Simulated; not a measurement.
## A convergence test on LiH (Fm-3m): k mesh of the hybrid

How far can the k mesh of the hybrid be lowered for the gap of LiH (Fm-3m)?

Main program and level: unnamed code; DFT, HSE06, plane waves, PAW.

The database entry behind the starting cell differs from later determinations by our own check (the deuteride, about 0.2 % short), so it need not match the best structure at ambient conditions.

### 1. The starting structure

Symmetry: Fm-3m, No. 225, cubic system. The conventional cell has a = 4.074 Å, b = 4.074 Å, c = 4.074 Å, α = 90.00°, β = 90.00°, γ = 90.00°. Nearest to Li lie 6 H at 2.04 Å. Nearest to H lie 6 Li at 2.04 Å. Farther neighbours are not listed.

The cell and positions come from the Crystallography Open Database and are kept as given unless a step says otherwise. The default PAW set here is soft_2. Its files were made with PBE.

### 2. k mesh of the hybrid: 4×4×4

input.yaml reads:

```yaml
crystal:
  lattice:
    - [0.0, 2.03675, 2.03675]
    - [2.03675, 0.0, 2.03675]
    - [2.03675, 2.03675, 0.0]
  atoms:
    - { symbol: Li, position: [0.0, 0.0, 0.0] }
    - { symbol: H, position: [0.5, 0.5, 0.5] }
kpoints:
  mp_grid: { grid: [4, 4, 4] }
  band_path:
    path:
      - [0.0, 0.0, 0.0]
      - [0.5, 0.0, 0.5]
      - [0.625, 0.25, 0.625]
      - [0.375, 0.375, 0.75]
      - [0.5, 0.5, 0.5]
      - [0.5, 0.25, 0.75]
    npoints: 1
hamiltonian:
  xc: hse06
scf:
  occupations: { method: fixed }
  n_extra_bands: 4
output:
  eigenvalues: true
```

Command:

```
> dft run input.yaml --threads 3 --pin off --max-ram 92160MiB --backend cuda --events-out ev --progress --plain --runs-dir out --devices 1 --max-vram 13GiB  # rebuilt from the run's record
```

Numbers of over 12 decimals in the logs are rounded to 6 here.

The log of the run:

```text
scf.n_extra_bands = 4 over 2 filled bands (N_el = 4.0): the run solves 6 bands
exact exchange: scf.exx.singularity resolves to wigner_seitz, which cuts the screened interaction at the faces of the exchange supercell's Wigner-Seitz cell, so that each pair interacts once, at the shortest of its separations (the periodic images that this leaves out come, for a point-like exchange hole, to about 0.003 eV on a filled level). The cut falls within the interaction's reach, and what an exchange supercel [...]
GPUs: using 1 of 1 available (devices: 1).
Engine: dft, x86_64-unknown-linux-gnu
Pseudopotentials: kind: paw
Pseudopotential: Li, paw, valence charge 3, recommended cutoff 420 eV (normal), Li.paw
Pseudopotential: H, paw, valence charge 1, recommended cutoff 420 eV (normal), H.paw
Functional definition: HSE06
  parameter a = 0.25
  parameter omega = 0.11/bohr
  exchange = pbe_x - a*pbe_x_sr(omega) + a*exact_x_sr(omega)
  correlation = pbe_c
davidson cushion auto → on  (no smearing: the cushion is to keep the highest requested band from converging to the state above it; pin scf.eigensolver.cushion to override)
device memory: the entry about to start is reckoned to put 0.7 GiB on a device that reports 33.4 GiB free (of which the cap on the GPU budget leaves the run 13.0 GiB)
GPU FFT provider: cuFFT
GPU libraries: cuBLAS 13.8.2, cuFFT 12.4.0, cuSOLVER 12.3.4
Crystal: 2 atoms, lattice volume = 16.898 Å³
Basis set: ecut = 420 eV, 331 PW (Γ)
Bands: 6, of which v1, the nominal top of the filled ones, is band 2 counted from 1 (1 counted from 0)
Symmetry: 48 space group operations
Space group: Fm-3m (ITA 225), of the structure as read, at distance tolerance 2.6e-5 Å
k-points: 8 of 64
Non-local potential: Li, projectors of the file, l = 0: 3, l = 1: 2, l = 2: 1
Non-local potential: H, projectors of the file, l = 0: 2, l = 1: 1
PAW form: soft (Blöchl's): semilocal exchange-correlation on the pseudo side does not see the compensation charge
PAW one-centre angular grid: Li, 110 points (default); XC on 96 Gauss nodes
PAW one-centre angular grid: H, 110 points (default); XC on 64 Gauss nodes
Initial density: superposition of atomic densities (neutral atoms: chi_scale 0, normalization atom), corrected by the library's trained network
Initial wavefunctions: pseudopotential atomic-orbital guess
GPU buffer pool allocated for 8000 grid points (all kernels)
GPU transforms: local potential and band sums: pruned to the plane-wave sphere, on 20×20×20
Functional: x = pbe(κ = 0.804, μ = 0.219515), c = pbe(β = 0.066725), warm-up for x = pbe(κ = 0.804, μ = 0.219515) + 0.25 (exact − pbe) at short range (hse, ω = 0.207870 Å⁻¹), c = pbe(β = 0.066725); HSE06 as pw.x's `hse` composes it (authors' and Libxc's form: `xc: wpbeh`)
SCF iter   1: F=—  HF=-221.374654 eV  |F-HF|=—  |Δ(HF+E_count)|=         —  Δρ=7.20e-4  dr2=6.45e-5  ethr=1.77e-3  ⟨swp⟩=2.0  Hψ=367  notcnv=0
preconditioner: auto → none  [insulator: Δε(μ)=3.006 eV  Ē_g=13.684 eV  n_scr=0 (ndim 8)  ℏωp=12.8 eV  f_vac=0.000]
SCF iter   2: F=-221.374746 eV  HF=-221.374720 eV  |F-HF|=2.64e-5  |Δ(HF+E_count)|=   6.57e-5  Δρ=3.72e-4  dr2=1.53e-5  ethr=1.61e-6  ⟨swp⟩=3.2  Hψ=159  notcnv=0
SCF 1 stopped early in 2 iterations: F = -221.374746 eV  dr2 = 1.53e-5
  greatest PAW one-centre occupation: 1.000 electrons in one spin orbital (limit 2), on the Li atom at site 0 (counted from 0), in its partial waves of l = 0
device memory: the entry about to start is reckoned to put 0.7 GiB on a device that reports 33.4 GiB free (of which the cap on the GPU budget leaves the run 13.0 GiB)
GPU FFT provider: cuFFT
GPU libraries: cuBLAS 13.8.2, cuFFT 12.4.0, cuSOLVER 12.3.4
Initial density: handed on by an earlier stage of this run
Initial wavefunctions: those handed on with the density
GPU buffer pool allocated for 8000 grid points (all kernels)
GPU transforms: local potential and band sums: pruned to the plane-wave sphere, on 20×20×20
[...]
Frozen-core exchange: fock
SCF iter   1: F=—  HF=-221.520366 eV  |F-HF|=—  |Δ(HF+E_count)|=         —  Δρ=2.10e-3  dr2=3.60e-4  ethr=3.83e-6  ⟨swp⟩=4.5  Hψ=223  notcnv=0
preconditioner: auto → none  [insulator: Δε(μ)=3.989 eV  Ē_g=15.252 eV  n_scr=0 (ndim 8)  ℏωp=12.8 eV  f_vac=0.000]
SCF iter   2: F=—  HF=-221.520307 eV  |F-HF|=—  |Δ(HF+E_count)|=   5.91e-5  Δρ=1.06e-3  dr2=1.07e-4  ethr=3.83e-6  ⟨swp⟩=2.0  Hψ=128  notcnv=0
iter 3 solved again at ethr=1.26e-8 eV; its pass at ethr=1.85e-6 eV (dr2=5.06e-7 eV) is discarded
SCF iter   3: F=—  HF=-221.520317 eV  |F-HF|=—  |Δ(HF+E_count)|=   9.90e-6  Δρ=9.36e-5  dr2=5.56e-5  ethr=1.26e-8  ⟨swp⟩=3.8  Hψ=281  notcnv=0
SCF iter   4: F=—  HF=-221.520896 eV  |F-HF|=—  |Δ(HF+E_count)|=   5.79e-4  Δρ=1.97e-4  dr2=6.26e-6  ethr=1.26e-8  ⟨swp⟩=4.0  Hψ=213  notcnv=0
SCF iter   5: F=—  HF=-221.520894 eV  |F-HF|=—  |Δ(HF+E_count)|=   2.21e-6  Δρ=1.42e-5  dr2=6.28e-7  ethr=1.26e-8  ⟨swp⟩=3.1  Hψ=175  notcnv=0
SCF iter   6: F=-221.520898 eV  HF=-221.520898 eV  |F-HF|=8.57e-8  |Δ(HF+E_count)|=   4.18e-6  Δρ=3.18e-5  dr2=1.79e-7  ethr=3.10e-10  ⟨swp⟩=4.0  Hψ=188  notcnv=0
SCF 2 stopped early in 6 iterations: F = -221.520898 eV  dr2 = 1.79e-7
  greatest PAW one-centre occupation: 0.999 electrons in one spin orbital (limit 2), on the Li atom at site 0 (counted from 0), in its partial waves of l = 0
hybrid outer 1: dexx = +6.050e-4 eV, tail = 1.37e-6 eV
GPU FFT provider: cuFFT
GPU libraries: cuBLAS 13.8.2, cuFFT 12.4.0, cuSOLVER 12.3.4
GPU buffer pool allocated for 8000 grid points (all kernels)
GPU transforms: local potential and band sums: pruned to the plane-wave sphere, on 20×20×20
Exchange kernel: α = 0.2500, screened, ω = 0.2079 Å⁻¹, Wigner–Seitz truncation, v(0) = 931.3645 eV·Å³, q-mesh 4×4×4, nearest image of the exchange supercell L = 11.52 Å, pair-density grid 12×12×12, without the augmentation charges, whose exchange is taken in its separable form by FFT convolution over the k-point mesh (sized by the pseudopotential files, 16×16×16 at the most), smooth part of the exact exchange by density-matrix convolution in up to 213.5 MiB of GPU memory as planned if the GPU has room (build and FFT work areas not counted)
Frozen-core exchange: fock
SCF iter   1: F=—  HF=-221.520905 eV  |F-HF|=—  |Δ(HF+E_count)|=         —  Δρ=2.13e-5  dr2=1.03e-7  ethr=1.72e-7  ⟨swp⟩=2.0  Hψ=128  notcnv=0
preconditioner: auto → none  [insulator: Δε(μ)=4.019 eV  Ē_g=15.262 eV  n_scr=0 (ndim 8)  ℏωp=12.8 eV  f_vac=0.000]
iter 2 solved again at ethr=1.70e-11 eV; its pass at ethr=1.62e-9 eV (dr2=6.80e-10 eV) is discarded
SCF iter   2: F=-221.520905 eV  HF=-221.520905 eV  |F-HF|=1.75e-9  |Δ(HF+E_count)|=   4.74e-9  Δρ=5.13e-6  dr2=1.50e-9  ethr=1.70e-11  ⟨swp⟩=2.1  Hψ=276  notcnv=0
SCF 3 converged in 2 iterations: F = -221.520905 eV  dr2 = 1.50e-9
hybrid outer 2: dexx = +5.675e-9 eV, tail = 3.55e-9 eV, Δε = 1.16e-3 eV (about 8.01e-5 eV left of the loop's levels)
device memory: the entry about to start is reckoned to put 0.2 GiB on a device that reports 37.7 GiB free (of which the cap on the GPU budget leaves the run 13.0 GiB)
NSCF: frozen V_eff on 6 k-points
hybrid SCF converged: 2 outer / 8 inner (+2 warm-up), last move |dexx| = 5.67e-9 eV, tail = 3.55e-9 eV
Stability not checked: this state was not tested for a lower state beside it, because the functional holds exact exchange (a hybrid, or Hartree-Fock), whose exchange loop this test does not read (fock_operator; see scf.lower_state_search)
Free energy (F): -221.520905 eV
Frozen-core exchange: fock
Harris-Foulkes:  -221.520905 eV  (|F-HF|=1.75e-9)
Internal energy: -221.520905 eV  (E = F + TS)
E sigma→0 (E₀):  -221.520905 eV
Fermi energy:    -0.207721 eV
--- Per-component energies (eV) ---
  E_band       = -100.239721
  E_kinetic    = 35.689504
  E_local      = -126.450473  (includes V_loc(G=0)·N_el)
  E_nonlocal   = -31.829735
  E_hartree    = 35.436042
  E_xc         = -16.533583
  E_vxc        = -21.094685  (∫ρ·V_xc dr)
  E_exx        = -13.168577  (= α·E_x^exact, valence–valence)
  E_paw        = -12.070146  (= ΣΔE_a)
  E_vpaw       = -1.088313  (= ΣTr[D̂ρ^β])
  E_aug_tail   = -0.001020  (compensation charges beyond the density's cutoff)
  E_ewald      = -92.592916
  E_smearing   = -0.000000  (= −TS)
  E_closure    = -0.000000  (closes the sum)
  Σ components = -221.520905   (vs F -221.520905, Δ=2.84e-14)
--- Band table (eV; the first three rows and the last of 8) ---
  k-point 0: bands = ["-47.5319", "-6.0578", "17.0955", "18.8126", "18.8126", "18.8126"]
  k-point 1: bands = ["-47.5107", "-4.8585", "10.5572", "16.0392", "17.5444", "17.5444"]
  k-point 2: bands = ["-47.4892", "-2.9195", "5.6230", "14.6400", "17.4071", "17.4071"]
  k-point 7: bands = ["-47.4776", "-0.4117", "6.1402", "6.1402", "12.5226", "18.5956"]
```

Wall time 9.2 s (1 × NVIDIA H100 80GB HBM3 (shared by 6 runs) with 3 threads of AMD EPYC 7R13 (Zen 3), shared host); peak memory 0.96 GiB.

This step gave:

```yaml
gap: 4.019 eV
valence_top_at: X
conduction_bottom_at: X
least_direct_gap: 4.019 eV
exact_exchange_fraction: 0.25
```

The gap is direct, at (0.500, 0.000, 0.500).

### 3. k mesh of the hybrid: 8×8×8

input.yaml, as its differences from that of step 2:

```diff
@@ -9,3 +9,3 @@
 kpoints:
-  mp_grid: { grid: [4, 4, 4] }
+  mp_grid: { grid: [8, 8, 8] }
   band_path:
@@ -26 +26,5 @@
   eigenvalues: true
+  write_density: true
+  write_potential: true
+  elf: true
+  volumetric_format: npy
```

The log of the run:

```text
[...]
GPUs: using 1 of 1 available (devices: 1).
[...]
GPU FFT provider: cuFFT
GPU libraries: cuBLAS 13.8.2, cuFFT 12.4.0, cuSOLVER 12.3.4
Crystal: 2 atoms, lattice volume = 16.898 Å³
Basis set: ecut = 420 eV, 331 PW (Γ)
Bands: 6, of which v1, the nominal top of the filled ones, is band 2 counted from 1 (1 counted from 0)
[... 1 set-up line as in the run before ...]
[...]
k-points: 29 of 512
[...]
SCF 3 converged in 2 iterations: F = -221.531680 eV  dr2 = 1.26e-9
[...]
NSCF: frozen V_eff on 6 k-points
[...]
Free energy (F): -221.531680 eV
Frozen-core exchange: fock
[...]
Internal energy: -221.531680 eV  (E = F + TS)
E sigma→0 (E₀):  -221.531680 eV
Fermi energy:    -0.202333 eV
[...]
--- Band table (eV; the first three rows and the last of 29) ---
[...]
```

The job ended after 15 s (1 × NVIDIA H100 80GB HBM3 (shared by 6 runs) with 3 threads; peak memory 1.1 GiB; 18 s of CPU time).

This step gave:

```yaml
gap: 3.999 eV
valence_top_at: X
conduction_bottom_at: X
least_direct_gap: 3.999 eV
```

The gap is 3.999 eV, −0.020 eV from the run before at this level.

### 4. The series

Differences are against the last row; a negative gap means that bands overlap, and a run with a band path holds that path's time. Times are wall times on 1 × NVIDIA H100 80GB HBM3 (shared by 6 runs) with 3 threads of AMD EPYC 7R13 (Zen 3), shared host, good to a factor of about two.

```tsv
k mesh of the hybrid	gap (eV)	direct gap (eV)	gap error (eV)	energy error (meV/atom)	irreducible k	time
4×4×4	4.019	4.019	+0.020	+5.4	8	9.2 s
8×8×8	3.999	3.999	+0.000	+0.0	29	15 s
```

### 5. Summary of results

| Property | Result |
| --- | --- |
| 4×4×4 | 4.019 eV |
| 8×8×8 | 3.999 eV |

In words: The gap holds to 0.02 eV from 8×8×8 on, the last run itself, so the series does not show convergence. At 4×4×4 the gap is off by +0.020 eV and the energy by +5 meV/atom. The gap is read over the mesh and added points near the edges, so meshes differ mainly through the density and, for a hybrid, the exchange operator.

[Paths, hosts, dates, memory and timing lines, banners, echoed tables and standing remarks are left out of the program output.]

[Logs are printed without paths, hosts, clocks, repeated set-up lines and the standing remarks that a program may print on its own settings, such as how far it seeks lower states.]

[Runs of the session that timed out or met a known fault of the program may be left out.]

[Cells called generated may have been cut or substituted from an entry of the Crystallography Open Database or the Materials Project.]

[Hosts, paths, dates, database ids (printed as entryN), source tags and the programs' standing remarks are cut or masked in the printed files.]
